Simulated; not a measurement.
# V_Al (−1) in a 80-atom cell of Al2O3 (R-3c), part 2 of 2

How does the lattice of Al2O3 (R-3c) respond to V_Al at charge −1, and which states lie at the filling edge? The model is a cell of 80 host atoms with 1 Al taken out.

Plane-wave PAW DFT, PBEsol; relaxation and single points of a defect supercell at fixed charge in a uniform background.

So far: Starting point; Relaxing the atoms, PBEsol.

### Step 3. Levels and charges at this geometry

Level of this step: plane-wave PAW DFT, PBEsol; single point of a charged defect supercell on the structure relaxed with PBEsol; PAW set soft_1.

Defect states can disperse in a cell of this size, so the energy is taken again at a 2×2×2 shifted mesh, on the relaxed structure. This run also reports how far each state near the gap is spread, and the spin density at the nuclei.

The sampling is now a 2×2×2 shifted mesh.

Contents of qm1_M2.point/input.yaml:

```yaml
crystal:
  checkpoint: "../qm1_M2.relax.run"
  host: checkpoint
total_charge: -1
basis:
  ecutwfc: 420
  xc_grid: 2
hamiltonian:
  xc: pbesol
  pseudopotentials: { kind: paw, paw: { folder: soft_1 }, xc_functional: pbe }
kpoints:
  mp_grid: { grid: [2, 2, 2], shift: [0.5, 0.5, 0.5] }
magnetization:
  spin_polarized: true
  initial_magnetization: 2
  spin_locking: { lock_magnetization: hard }
scf:
  occupations: { method: fermi_dirac, width: 0.01 }
  max_iter: 100
output:
  forces: true
  eigenvalues: true
  charged_corrections:
    epsilon: [3.29, 3.29, 3.26]
    static_epsilon: [9.66, 9.66, 11.75]
    defect_position: [0.426023, 0.426023, 0.426023]
  eigenstates: { localisation: true }
  populations: true
  efg: {}
  band_densities: [{ bands: [v1, v1] }, { bands: [c1, c1] }]
  write_density: true
  write_potential: true
  volumetric_format: npy
checkpoint:
  read: "../qm1_M2.relax.run"
  write: "../qm1_M2.point.run"
  compress: false
  write_wavefunctions: false
  write_every: 100000
```

The run is started by

```
dft run input.yaml --threads 4 --pin off --max-ram 7536MiB --backend cpu --events-out ev --progress --plain --runs-dir out
```

Numbers of over 12 decimals in the logs are rounded to 6 here.

What it wrote:

```text
[...]
crystal.checkpoint: the structure is that of <dir>, a `relax` run, at its step 8: its result, under pbesol at a charge of -1 e; 79 atoms read, 0 with a starting moment; crystal.structure_sha256 for this input is
[...]
Crystal: 79 atoms, lattice volume = 684.717 Å³
Basis set: ecut = 420 eV, 13355 PW (Γ), exchange–correlation on 144×144×144 points (8 copies of the dense FFT grid, shifted against one another)
Bands: 271, of which v1, the nominal top of the filled ones, is band 191 counted from 1 (190 counted from 0)
Symmetry: 1 space group operations
[...]
k-points: 4 of 8 (time reversal used)
[...]
Starting moments: Σ|m| = 2 μB on 79 of 79 sites; this step starts from the density that it was given
[...]
SCF iter  14: F=-43286.705531 eV  HF=-43286.705531 eV  |F-HF|=3.92e-9  |Δ(HF+E_count)|=  1.09e-10  Δρ=8.24e-7 (↑2.37e-7 ↓8.24e-7)  dr2=6.68e-9  dr2_m=1.12e-9  M=2.000 μB ∫|m|=2.145 μB  ethr=1.54e-11  ⟨swp⟩=7.0  Hψ=9699  notcnv=0
SCF 1 converged in 14 iterations: F = -43286.705531 eV  dr2 = 6.68e-9
[...]
SCF converged after 14 iterations
Stability checked in part: among states of this total moment the steps that led to this state did not find it unstable. No probe was made; neither looks for a lower state of another moment (fixed_total_moment; see scf.lower_state_search)
Magnetization: 2.0000 μB (192.0000 up, 190.0000 down)
Absolute magnetization: 2.1463 μB (∫|ρ↑−ρ↓|, with the PAW one-centre terms)
[...]
Per-site moments (μB) at R_I (Å): [(-0.000880579, 0.768472), (-0.000129205, 0.765629), (6.912191570828039e-5, 0.766225), [... 76 left out ...]
Free energy (F): -43286.705531 eV
[...]
Internal energy: -43286.704946 eV  (E = F + TS)
E sigma→0 (E₀):  -43286.705239 eV
Entropy (-TS):   -0.000584 eV (-0.007 meV/atom)
Fermi energy:    7.617361 (↑ 10.502609, ↓ 7.617361) eV
[...]
--- Forces (eV/Å), atoms counted from 1 ---
  atom   1  Al     0.00132158    -0.00444587    -0.10382801
  atom   2  Al    -0.00345306     0.00208577     0.07121429
  [... 14 atoms left out ...]
  atom  17  O      0.00602138     0.01266472     0.01875150
  [... 1 atom left out ...]
  atom  19  O     -0.00398024     0.05287249    -0.01857030
  [... 4 atoms left out ...]
  atom  24  O      0.00224337    -0.02343382     0.02975054
  atom  25  O      0.03203688    -0.02881987    -0.01246934
  [... 6 atoms left out ...]
  atom  32  Al     0.01472452    -0.05920693     0.13637665
  [... 13 atoms left out ...]
  atom  46  O     -0.01089990     0.00277793     0.01916118
  [... 1 atom left out ...]
  atom  48  O     -0.04392817    -0.01811314    -0.01680766
  [... 3 atoms left out ...]
  atom  52  Al     0.04471380     0.03807639     0.14088231
  [... 9 atoms left out ...]
  atom  62  Al    -0.05894910     0.02021462     0.14111405
  [... 17 atoms left out ...]
  max |Σ_I F_I| component: 2.49e-5 eV/Å
--- PAW observables at the nuclei: V_zz in 10²¹ V/m², potentials from the cell's mean, atoms counted from 1 ---
  atom   1  Al V_zz =    +0.388102   η = 0.0110   by run symmetry: allowed
            electrostatic potential = -1231.574976 V   contact ρ = 10081.498078 e/Å³   contact ρ_s (e/Å³): all electrons -0.053664, valence -0.054565
  [... 30 lines on atoms farther from the defect left out ...]
  atom  17  O  V_zz =    +2.293306   η = 0.8942   by run symmetry: allowed
[...]
atom  19  O  V_zz =    +5.749760   η = 0.7042   by run symmetry: allowed
[...]
atom  24  O  V_zz =    +2.301065   η = 0.9009   by run symmetry: allowed
[...]
atom  25  O  V_zz =    +5.744861   η = 0.7058   by run symmetry: allowed
[...]
atom  32  Al V_zz =    -0.900816   η = 0.8311   by run symmetry: allowed
[...]
atom  46  O  V_zz =    +2.296762   η = 0.8982   by run symmetry: allowed
[...]
atom  48  O  V_zz =    +5.749904   η = 0.7052   by run symmetry: allowed
[...]
atom  52  Al V_zz =    -0.903618   η = 0.8334   by run symmetry: allowed
[...]
atom  62  Al V_zz =    -0.902048   η = 0.8398   by run symmetry: allowed
[...]
F Makov-Payne    = n/a  (the rows are of the electrons' constant alone; dft place-levels tells what screens the charge)
[...]
--- Band table (eV; the first three rows and the last of 8) ---
[...]
[... further k-points left out ...]
--- Löwdin populations: 79 sites ---
  site symbol       q [e]    m [muB]
     0     Al      1.7519    -0.0059
     1     Al      1.7543    -0.0008
  [... 14 atoms left out ...]
    16      O      6.7582     0.1336
  [... 1 atom left out ...]
    18      O      6.6504     0.3628
  [... 4 atoms left out ...]
    23      O      6.7585     0.1330
    24      O      6.6505     0.3626
  [... 6 atoms left out ...]
    31     Al      1.7385    -0.0092
  [... 13 atoms left out ...]
    45      O      6.7584     0.1332
  [... 1 atom left out ...]
    47      O      6.6504     0.3627
  [... 3 atoms left out ...]
    51     Al      1.7384    -0.0092
  [... 9 atoms left out ...]
    61     Al      1.7384    -0.0092
  [... 17 atoms left out ...]
  spilling = 0.007941 (of n_electrons = 382.000000)
--- Band densities, each state counted as filled ---
  window                                       electrons  max residual (eV)  cut levels
  bands: [v1, v1]                    1.000000 + 1.000000             9.9e-5           0
  bands: [c1, c1]                    1.000000 + 1.000000             3.4e-4           0
```

The job ended after 2.7 min (4 threads of Intel Xeon Platinum 8259CL at 2.50GHz (Skylake/Cascade Lake), shared host; peak memory 4 GiB).

Under PBEsol at a 2×2×2 shifted mesh the largest force component on this structure is 0.14 eV/Å, so it isn't at rest in these settings.

States next to the filling edge at the first k-point, on the run's own zero (eigenstates.tsv). The participation number counts the atoms that a state is spread over, of 79; bands count from 0.

```csv
spin,band,energy (eV),occupation,participation,largest share on,share
down,184,7.046,1.00,44.2,O8,0.04
down,185,7.101,1.00,35.8,O5,0.07
down,186,7.133,1.00,16.6,O25,0.13
down,187,7.519,1.00,11.2,O24,0.19
down,188,7.520,1.00,11.1,O17,0.19
down,189,7.537,1.00,7.7,O17,0.21
down,190,7.744,0.00,7.2,O48,0.20
down,191,7.788,0.00,9.9,O19,0.17
down,192,13.655,0.00,77.6,O36,0.02
down,193,15.126,0.00,77.2,O26,0.02
down,194,16.122,0.00,65.5,Al11,0.02
up,186,7.005,1.00,28.0,O5,0.08
up,187,7.141,1.00,30.2,O19,0.07
up,188,7.152,1.00,33.6,O48,0.07
up,189,7.250,1.00,11.5,O17,0.16
up,190,7.319,1.00,10.3,O46,0.17
up,191,7.365,1.00,10.3,O24,0.17
up,192,13.635,0.00,77.7,O36,0.02
up,193,15.106,0.00,77.3,O26,0.02
up,194,16.110,0.00,65.6,Al11,0.02
up,195,16.333,0.00,56.1,O28,0.03
up,196,16.351,0.00,68.2,Al12,0.02
```

Under PBEsol at the first k-point of a 2×2×2 shifted mesh, the highest filled state is spin down, spread over 8 of 79 atoms, and the lowest empty one, 0.21 eV above it, is spin down, spread over 7 of 79 atoms.

Valence electrons by atom (Löwdin), nearest atoms first, with the excess over far atoms of the same element, which can also hold differences between inequivalent host sites (the log counts sites from 0):

```csv
atom,distance from the centre (Å),electrons,excess
O25,2.02,6.650,-0.125
O19,2.02,6.650,-0.125
O48,2.03,6.650,-0.125
O24,2.11,6.758,-0.017
O46,2.11,6.758,-0.017
O17,2.12,6.758,-0.017
Al1,2.48,1.752,-0.002
Al32,2.69,1.738,-0.016
```

The largest moments in the atoms' spheres: O48 0.29, O19 0.29, O25 0.29, O17 0.10, O46 0.10, O24 0.10 μB.

Isotropic hyperfine couplings from the contact spin densities (Fermi contact term with core polarisation, no dipolar part), the largest:

```csv
atom,isotope,distance from the centre (Å),contact spin density (e/Å³),A (MHz)
O25,17O,2.02,0.219,-9.9
O48,17O,2.03,0.219,-9.8
O19,17O,2.02,0.219,-9.8
Al52,27Al,2.70,-0.0845,-7.3
Al62,27Al,2.69,-0.0844,-7.3
Al32,27Al,2.69,-0.0844,-7.3
Al53,27Al,3.52,-0.0741,-6.4
Al33,27Al,3.51,-0.0741,-6.4
Al63,27Al,3.51,-0.0741,-6.4
Al10,27Al,3.23,-0.0672,-5.8
```

Spin density in the ac plane at fractional y = 0.426, through the centre, with atoms of O and Al within 0.45 Å of it.

Ten even steps from '_' (0.00 e/Å³) to '@' (0.22 e/Å³), each cell a mean:
```
__________________________________________________________
__________________________________________________________
__________________________________________________________
__________________________________________________________
__________________________________________________________
__________....____________________________________________
__________..==--__________________________________________
____________::--....______________________________________
________________**@@--____________________________________
________________::**==..__________________________________
__________________......__________________________________
__________________________________________________________
__________________________________________________________
__________________________________________________________
__________________________________________________________
__________________________________________________________
__________________________________________________________
____________________________..____________________________
____________________________....__________________________
____________________________....__________________________
____________________________..::..________________________
__________________________________________________________
__________________________________________________________
__________________________________________________________
```
Columns run along a (10.3 Å), rows up along c (10.3 Å). Atoms in or near the plane, at fractional coordinates: O at (0.03, 0.22), O at (0.28, 0.13), Al at (0.42, 0.93), O at (0.03, 0.72), O at (0.26, 0.64), Al at (0.93, 0.43), O at (0.53, 0.21), O at (0.78, 0.13), Al at (0.93, 0.92), O at (0.53, 0.72), O at (0.78, 0.63).

Electrostatic potential energy in the ac plane at fractional y = 0.426, through the centre, with atoms of O and Al within 0.45 Å of it. With pseudopotentials it is smooth inside the atoms' cores, unlike the true potential.

Ten even steps from '_' (-23 eV) to '@' (15 eV), each cell a mean:
```
##%%@@@@@@@@%%%%%%++==####++**%%@@@@@@@@%%%%%%##==**##++++
++##@@@@@@%%%%%%%%##==##@@%%==**%%@@@@@@%%%%####++++@@@@**
==**%%@@%%%%########**==**##++++##%%@@%%%%########++++%%##
==**%%%%%%%%******######++====++##%%%%%%##**++**####++====
**##%%%%@@%%##++==++##%%####**##%%%%%%%%##++====**##%%##**
==##%%@@@@%%##**++==**####==--**%%%%@@@@%%##++==++##%%**--
__::##%%@@%%++--==**####%%--____++%%%%@@%%##++****##%%**__
____++%%%%%%++____--##%%%%##::__::##%%%%%%==__..**%%%%%%++
##++**####%%%%--____##@@@@@@%%++++####%%%%**..__..##@@@@@@
@@@@%%%%##%%%%%%**++##@@@@@@@@@@%%%%%%%%%%%%**::..**%%@@@@
@@@@@@%%%%%%%%@@@@@@@@@@@@@@@@@@@@@@%%%%%%%%%%##****##%%@@
@@@@@@@@@@%%%%@@@@@@@@@@@@@@@@@@@@@@@@%%%%%%%%##======++##
##%%@@@@@@@@%%@@@@@@@@@@@@@@@@@@@@@@@@@@%%%%%%##==++%%**==
++##@@@@@@%%%%%%%%@@@@@@@@@@@@@@@@@@@@@@%%######++++@@@@**
==**%%@@@@%%######%%@@@@@@@@@@@@@@@@@@%%%%########++++####
==**%%%%@@%%**++++**%%@@@@@@@@@@@@@@@@%%##**++**####**====
**##%%%%@@%%##++====**%%@@@@@@@@@@@@@@%%##++====**##%%##**
++##%%@@@@@@%%##++==++##%%####%%@@@@@@@@%%##++==++##%%**--
__::##%%@@@@%%********##%%==__::##%%%%@@%%##++****##%%**__
____++%%%%%%##..__--##%%%%##..__::##%%%%%%==__..++%%%%%%++
##++**####%%%%--____==%%@@@@##====**##%%%%**..__..##@@@@@@
@@@@%%%%##%%%%##==..--%%@@@@@@@@%%%%####%%%%**::..**%%@@@@
@@@@@@%%%%%%%%%%%%****##%%%%@@@@@@@@%%%%%%%%%%##****##%%@@
@@@@@@@@@@%%%%%%##++====++**%%@@@@@@@@@@%%%%%%##======**%%
```
Columns run along a (10.3 Å; values clipped at the 3rd and 97th percentile), rows up along c (10.3 Å). Atoms in or near the plane, at fractional coordinates: O at (0.03, 0.22), O at (0.28, 0.13), Al at (0.42, 0.93), O at (0.03, 0.72), O at (0.26, 0.64), Al at (0.93, 0.43), O at (0.53, 0.21), O at (0.78, 0.13), Al at (0.93, 0.92), O at (0.53, 0.72), O at (0.78, 0.63).

Valence density in the ac plane at fractional y = 0.426, through the centre, with atoms of O and Al within 0.45 Å of it. It is the smooth field of the valence electrons, not physical close to the nuclei.

Ten even steps from '_' (0.0 e/Å³) to '@' (4.5 e/Å³), each cell a mean:
```
__________________________________________________________
____________......________________________......__________
______________......______________________......__________
______________________________________________..__________
__________________________....________________________....
::..________....________..----..______________________::--
%%==..______::--::..____..--##**::________::::..______::++
****::______::##%%--..____..++##==..____..--**++::______::
..::::..____..==##++..______..::::..______::**@@++..______
______________..::::..______________________::====::______
______________________________________________......______
__________________________________________________________
__________________________________________________________
____________....__________________________......__________
____________......________________________......__________
________________..__________________________....__________
______________________________________________________....
::..____________________........______________________::--
##==..______..::::..____..--++==..________::::..______::++
****::______::++**--..____..++##==..____..--****::______::
..::::..____..==@@%%::______..----..______::**@@++..______
______________..--++--..________..__________::++++::______
__________________......______________________......______
__________________________________________________________
```
Columns run along a (10.3 Å), rows up along c (10.3 Å). Atoms in or near the plane, at fractional coordinates: O at (0.03, 0.22), O at (0.28, 0.13), Al at (0.42, 0.93), O at (0.03, 0.72), O at (0.26, 0.64), Al at (0.93, 0.43), O at (0.53, 0.21), O at (0.78, 0.13), Al at (0.93, 0.92), O at (0.53, 0.72), O at (0.78, 0.63).

From the caveats of place-levels on the PBEsol run of this state at a 2×2×2 shifted mesh, each cut to its opening words:

- charge −1 (2 μB): it parts from the run at its places by a charge that spreads by about 1.6 Å along one vector (1.4 Å or more is wide), by the spins about the atoms, where the [...]

### Step 4. What came out

* charge: −1
* total moment: 2.00 μB, locked in the input
* energy gained in the first finished relaxation of this state as set up: 3.71 eV, from the randomly displaced start
* largest displacement from the ideal sites: 0.18 Å
* atoms nearest to the centre: O 2.02, O 2.02, O 2.03, O 2.11, O 2.11, O 2.12 Å
* correction by place-levels, image charge and alignment (PBEsol): 0.55 eV
* highest filled state at the first k-point: spin down, spread over 8 of 79 atoms
* lowest empty state at the first k-point: 0.21 eV above it, spin down, spread over 7 of 79 atoms
* largest moment in an atom's sphere: 0.29 μB on O48; 2 others come within a tenth of that
* largest contact hyperfine coupling: -9.9 MHz (17O, O25)

**Reading.** At charge −1 the cell relaxes by 3.71 eV from its start (a figure that depends in part on that start) in its first finished relaxation; after the last one (PBEsol) atoms stand up to 0.18 Å from the ideal sites; at the first k-point the highest filled state is spread over 8 of 79 atoms and the lowest empty one lies 0.21 eV above it. place-levels (PBEsol) holds charge −1 at 2 μB (lowest) and 0 μB (0.20 eV over the lowest), and puts (0/−1) at 0.57 eV and (−1/−2) at 1.16 eV above the valence top, with a gap of 6.04 eV. The energy fell by 3.706 eV from the randomly displaced start; against the sites as typed, Al1 ends farthest off, by 0.18 Å, once the mean shift is taken out. Against a neutral run at the same places, place-levels reads the difference in charge as wide (1.62 Å where it is widest against the cell, wide from 1.36 Å); the carrier so read can be that of either run. Keep in mind: PBEsol makes the gap too small and tends to spread out bound carriers; force components of up to 0.14 eV/Å remain in a run at the final settings.

[Logs are printed without paths, hosts, clocks, repeated set-up lines and the standing remarks that a program may print on its own settings, such as how far it seeks lower states.]

[Hosts, paths, dates, database ids (printed as entryN), source tags and the programs' standing remarks are cut or masked in the printed files.]

[A defect's name tells the site on which it was built; relaxed atoms can leave that site.]

[For some hosts the program warned that the k-mesh of the response run may be too coarse for force constants and the static dielectric constant; such warnings are not shown here.]
